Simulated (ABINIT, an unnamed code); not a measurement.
# Excitons of NaCl (Fm-3m): kernels and approximations, part 3 of 3

Aim: the absorption spectrum of NaCl (Fm-3m) with electron-hole interaction, and what each part of the kernel does.

ABINIT 10.8.3.22 (patched build) and the unnamed code; PBE and many-body steps on it, plane waves. Known limits of the many-body steps: not at the basis limit; coarse k mesh; bindings not settled in the k mesh.

So far. Step 13 (Empty states on the mesh, 6×6×6 mesh, 22 bands): On this mesh the gap is 5.225 eV.

The database entry behind the starting cell differs from later determinations by our own check (an axis about 0.4 % short against later determinations), so it need not match the best structure at ambient conditions.

### Step 14. Denser, shifted k mesh (6×6×6)

This step: Bethe-Salpeter equation on PBE with a scissors shift, plane waves, norm-conserving pseudopotentials.

Input file run.abi:

```
acell 3*1.0 Angstrom
rprim 
  0.000000000000 2.810000000000 2.810000000000
  2.810000000000 0.000000000000 2.810000000000
  2.810000000000 2.810000000000 0.000000000000
ntypat 2
znucl 11 17
natom 2
typat 1 2
xred 
  0.000000000000 0.000000000000 0.000000000000
  0.500000000000 0.500000000000 0.500000000000
pp_dirpath "pseudos"
pseudos "Na.upf, Cl.upf"
ecut 38
ngkpt 6 6 6
nshiftk 1
shiftk 0.11 0.21 0.31
kptopt 3
chksymbreak 0
istwfk *1
occopt 1
irdwfk 1
optdriver 99
bs_calctype 1
mbpt_sciss 2.768 eV
bs_loband 6
nband 11
bs_exchange_term 1
bs_coulomb_term 21
bs_coupling 0
bs_algorithm 2
bs_freq_mesh 0 14 0.1 eV
zcut 0.15 eV
ecuteps 3
ecutwfn 19
inclvkb 2
mdf_epsinf 2.51
irdden 1
bs_haydock_niter 300
bs_haydock_tol -0.02 0
indata_prefix "in"
outdata_prefix "out"
tmpdata_prefix "tmp"
```

Command:

```
$ abinit run.abi > log
```

Numbers of over 12 decimals in the logs are rounded to 6 here.

The program printed:

```text
.Version 10.8.3.22 of ABINIT. v10.8.2 released Aug 2026.

 Symmetries : space group Fm -3 m (#225); Bravais cF (face-center cubic)
[... echo of the input left out ...]
== DATASET  1 ==================================================================
-   mpi_nproc: 1, omp_nthreads: -1 (-1 if OMP is not activated)

--- !DatasetInfo
iteration_state: {dtset: 1, }
dimensions: {natom: 2, nkpt: 216, mband: 11, nsppol: 1, nspinor: 1, nspden: 1, mpw: 1233, }
cutoff_energies: {ecut:  19.0, pawecutdg:  -1.0, }
[...]
0.1000   2.2781   0.0005   1.9730   0.0002   2.1902   0.0004
   0.2000   2.2786   0.0010   1.9732   0.0004   2.1907   0.0009
[...]
0.8000   2.2891   0.0042   1.9776   0.0018   2.1993   0.0035
   0.9000   2.2921   0.0048   1.9788   0.0020   2.2017   0.0039

== END DATASET(S) ==============================================================
================================================================================

 -outvars: echo values of variables after computation  --------
           etotal      0.0000000000E+00
            nband          11
             nkpt         216
          spgroup         225
 [... the other variables as echoed above ...]

 Calculation completed.
```

Numbers from this step:

```
direct gap of the transition levels : 7.993 eV
transitions in the window           : 1944
Coulomb term of one mesh cell       : 0.7660 eV
```

The ε₂ has structure finer than the step of the table below, so its rows give means over 0.5 eV, whole bins alone (the curve runs from 0 to 13.9 eV). Peaks (eV: height): BSE 7.10: 4.25, 7.60: 3.77, 8.70: 3.27, 10.30: 3.63, 11.00: 3.46, 12.20: 2.72; no electron-hole interaction 11.30: 4.19, 12.40: 4.07, 13.60: 4.17; Kohn-Sham, no shift 8.50: 4.18, 9.70: 4.07, 10.90: 4.20.

Mean over the three Cartesian directions of q; broadening 0.15 eV; transition window only. Limits: finite bands, cutoff and mesh; exciton not shown settled in the k mesh. Table of ε₂ by photon energy; means over each step:

```tsv
photon energy (eV)	BSE	no electron-hole interaction	Kohn-Sham, no shift
0.5	0.00214	0.0011	0.00263
1.0	0.00439	0.00223	0.00537
1.5	0.00682	0.00341	0.00840
2.0	0.00960	0.00468	0.0119
2.5	0.0128	0.00610	0.0162
3.0	0.0169	0.00766	0.0217
3.5	0.0220	0.00950	0.0294
4.0	0.0290	0.0116	0.0415
4.5	0.0392	0.0143	0.0664
5.0	0.0553	0.0176	0.201
5.5	0.0844	0.0220	0.373
6.0	0.151	0.0280	0.845
6.5	0.427	0.0370	0.939
7.0	2.61	0.0527	1.30
7.5	2.78	0.0981	2.30
8.0	2.01	0.301	3.00
8.5	2.40	0.554	3.89
9.0	2.78	0.980	3.74
9.5	1.93	0.958	3.79
10.0	2.85	1.84	3.73
10.5	3.29	2.49	3.98
11.0	3.04	3.57	3.67
11.5	2.37	3.81	2.13
12.0	2.34	3.73	0.942
12.5	2.59	3.88	0.309
13.0	2.02	3.81	0.128
13.5	1.08	4.02	0.0766
```

### Step 15. Window without empty bands

Edit run.abi of step 14 so:

```diff
@@ -15,6 +15,6 @@
 ecut 38
-ngkpt 6 6 6
+ngkpt 4 4 4
 nshiftk 1
-shiftk 0.11 0.21 0.31
-kptopt 3
+shiftk 0 0 0
+kptopt 1
 chksymbreak 0
@@ -27,16 +27,13 @@
 bs_loband 6
-nband 11
+nband 8
 bs_exchange_term 1
-bs_coulomb_term 21
+bs_coulomb_term 11
 bs_coupling 0
-bs_algorithm 2
-bs_freq_mesh 0 14 0.1 eV
+bs_algorithm 1
+bs_freq_mesh 0 11 0.1 eV
 zcut 0.15 eV
-ecuteps 3
+ecuteps 3.6
 ecutwfn 19
 inclvkb 2
-mdf_epsinf 2.51
-irdden 1
-bs_haydock_niter 300
-bs_haydock_tol -0.02 0
+irdscr 1
 indata_prefix "in"
```

Command:

```
$ abinit run.abi > log
```

The program printed:

```text
.Version 10.8.3.22 of ABINIT. v10.8.2 released Aug 2026.

 Symmetries : space group Fm -3 m (#225); Bravais cF (face-center cubic)
================================================================================
 Values of the parameters that define the memory need of the present run
     intxc =       0    ionmov =       0      iscf =       7    lmnmax =       6
     lnmax =       6     mgfft =      30  mpssoang =       3    mqgrid =    3001
     natom =       2  nloc_mem =       1    nspden =       1   nspinor =       1
    nsppol =       1      nsym =      48    n1xccc =    2501    ntypat =       2
    occopt =       1   xclevel =       2
-    mband =           8        mffmem =           1         mkmem =           8
       mpw =        1243          nfft =       27000          nkpt =           8
================================================================================
  Rough estimation (10% accuracy) of disk space for files :
================================================================================

--------------------------------------------------------------------------------
------------- Echo of variables that govern the present computation ------------
--------------------------------------------------------------------------------
 -outvars: echo values of preprocessed input variables --------
            acell      1.8897261259E+00  1.8897261259E+00  1.8897261259E+00 Bohr

     bs_algorithm           1
     bs_freq_mesh      0.00000000E+00  4.04242544E-01  3.67493222E-03 Hartree
        bs_loband           6
      chksymbreak           0
             ecut      1.90000000E+01 Hartree
          ecuteps      3.60000000E+00 Hartree
          ecutwfn      1.90000000E+01 Hartree
-          fftalg         112
           irdscr           1
[...]
--- Pseudopotential description ------------------------------------------------
- Na Generated using ONCVPSP code by D. R. Hamann
- 11.00000   9.00000  171031                  znucl, zion, pspdat
12 -101130 1 -1 1992                          pspcod,pspxc,lmax,lloc,mmax
     nproj     2     2     0
  pspatm : epsatm=    9.36084378
         --- l  ekb(1:nproj) -->
[...]
pspatm: atomic psp has been read  and splines computed

- Cl Generated using ONCVPSP code by D. R. Hamann
- 17.00000   7.00000  171031                  znucl, zion, pspdat
12 -101130 2 -1 1028                          pspcod,pspxc,lmax,lloc,mmax
     nproj     2     2     2
  pspatm : epsatm=    9.12776517
         --- l  ekb(1:nproj) -->
[...]
1    3.821713    1.107519
             2   -2.938609   -0.805455
 pspatm: atomic psp has been read  and splines computed

   2.95817743E+02                                ecore*ucvol(ha*bohr**3)
--------------------------------------------------------------------------------

 ==== K-mesh for the wavefunctions ====
 Number of points in the irreducible wedge :     8
 Reduced coordinates and weights :

     1)     0.00000000E+00  0.00000000E+00  0.00000000E+00       0.01563
     2)     2.50000000E-01  0.00000000E+00  0.00000000E+00       0.12500
     3)     5.00000000E-01  0.00000000E+00  0.00000000E+00       0.06250
[...]
Together with 48 symmetry operations and time-reversal symmetry
 yields    64 points in the full Brillouin Zone.

 ==== Q-mesh for the screening function ====
 Number of points in the irreducible wedge :     8
 Reduced coordinates and weights :

[...]
7)     5.00000000E-01  5.00000000E-01  0.00000000E+00       0.04688
     8)    -2.50000000E-01  5.00000000E-01  2.50000000E-01       0.09375

 Together with 48 symmetry operations and time-reversal symmetry
 yields    64 points in the full Brillouin Zone.

--- !ERROR
message: |
    BSp%nbnds cannot be smaller than homo
    while BSp%nbnds = 8 and Dtset%nelect =    16.00

--- from the log ---
BSp%nbnds cannot be smaller than homo
    while BSp%nbnds = 8 and Dtset%nelect =    16.00
```

The run stopped with an error.

The program's words: BSp%nbnds cannot be smaller than homo while BSp%nbnds = 8 and Dtset%nelect =    16.00

The fault put into this input: window without empty bands.

### Step 16. The runs together

```tsv
run	mesh	transitions	broadening (eV)	direct gap (eV)	lowest state (eV)	binding (eV)	mesh cell's term (eV)	tallest peak (eV)	height
excitons	4×4×4	576	0.15	7.918	6.602	1.316	1.228	7.90	7.20
triplet (no exchange term)	4×4×4	384	0.15	7.918	6.559	1.359	1.228	-	-
beyond Tamm-Dancoff	4×4×4	384	0.15	7.918	6.610	1.308	1.228	7.90	7.04
RPA with local fields (no direct term)	4×4×4	576	0.15	7.918	-	-	-	11.50	6.93
model screening	4×4×4	576	0.15	7.918	-	-	1.149	8.00	7.08
shifted k mesh (4×4×4)	4×4×4	576	0.15	8.084	-	-	1.149	7.90	4.93
denser, shifted k mesh (6×6×6)	6×6×6	1944	0.15	7.993	-	-	0.766	7.10	4.25
```

### Step 17. Summary of results

| Item | Value |
| --- | --- |
| excitons | lowest state 6.602 eV (not settled in the k mesh) |
| triplet (no exchange term) | lowest state 6.559 eV (not settled in the k mesh) |
| beyond Tamm-Dancoff | lowest state 6.610 eV (not settled in the k mesh) |
| RPA with local fields (no direct term) | tallest peak 11.5 eV |
| model screening | tallest peak 8.0 eV |
| shifted k mesh (4×4×4) | tallest peak 7.9 eV |
| denser, shifted k mesh (6×6×6) | tallest peak 7.1 eV |

On the 4×4×4 mesh the lowest exciton lies at 6.602 eV, 1.316 eV below the direct gap; one cell of the mesh carries a screened Coulomb term of 1.23 eV, so this binding is not shown settled. Triplet (no exchange term), against «excitons (4×4×4)»: the lowest state moves by −0.044 eV (keys changed: nband, bs_exchange_term and bs_freq_mesh). Triplets are dark. Beyond Tamm-Dancoff, against «excitons (4×4×4)»: the lowest state moves by +0.008 eV (keys changed: nband, bs_coupling and bs_freq_mesh). RPA with local fields (no direct term), against «excitons (4×4×4)»: the tallest peak goes from 7.90 eV to 11.50 eV (keys changed: bs_coulomb_term, bs_algorithm, bs_haydock_niter and bs_haydock_tol). Model screening, against «excitons (4×4×4)»: the tallest peak goes from 7.90 eV to 8.00 eV (keys changed: bs_coulomb_term, bs_algorithm, irdscr, mdf_epsinf, irdden, bs_haydock_niter and bs_haydock_tol). Shifted k mesh (4×4×4), against «model screening (4×4×4)»: the tallest peak goes from 8.00 eV to 7.90 eV (keys changed: shiftk, kptopt and ecuteps). Denser, shifted k mesh (6×6×6), against «shifted k mesh (4×4×4)»: the tallest peak goes from 7.90 eV to 7.10 eV (keys changed: ngkpt). For «beyond Tamm-Dancoff» the program prints the energy to 0.01 eV alone, so further digits and smaller shifts mean nothing. A rigid shift treats all transitions alike. In the G0W0 table the openings from the upper filled bands to the empty bands at the same k run from +2.77 to +3.41 eV (median +3.41), where the shift is +2.77 eV, so peaks stand off by such differences. Lines within a few meV of each other can be one level split by numerical noise, or distinct levels. Screening is static and electronic alone, and only transitions inside the band window count. The 4×4×4 mesh is coarse for this cell, which bears on the long-range parts of exchange and screening.

[Paths, hosts, dates, memory and timing lines, banners, echoed tables and standing remarks are left out of the program output.]

[Logs are printed without paths, hosts, clocks, repeated set-up lines and the standing remarks that a program may print on its own settings, such as how far it seeks lower states.]

[Runs of the session that timed out or met a known fault of the program may be left out.]

[Hosts, paths, dates, database ids (printed as entryN), source tags and the programs' standing remarks are cut or masked in the printed files.]

[G0W0 gaps are taken among the corrected bands and points alone; a level outside them can change the order at an edge.]

[Where the unnamed code stands beside ABINIT at settings called matched, ABINIT's density can come from a denser mesh and the files from another edition; pairs whose starting gaps differed by over 0.03 eV were left out, so agreement reads better than it is.]
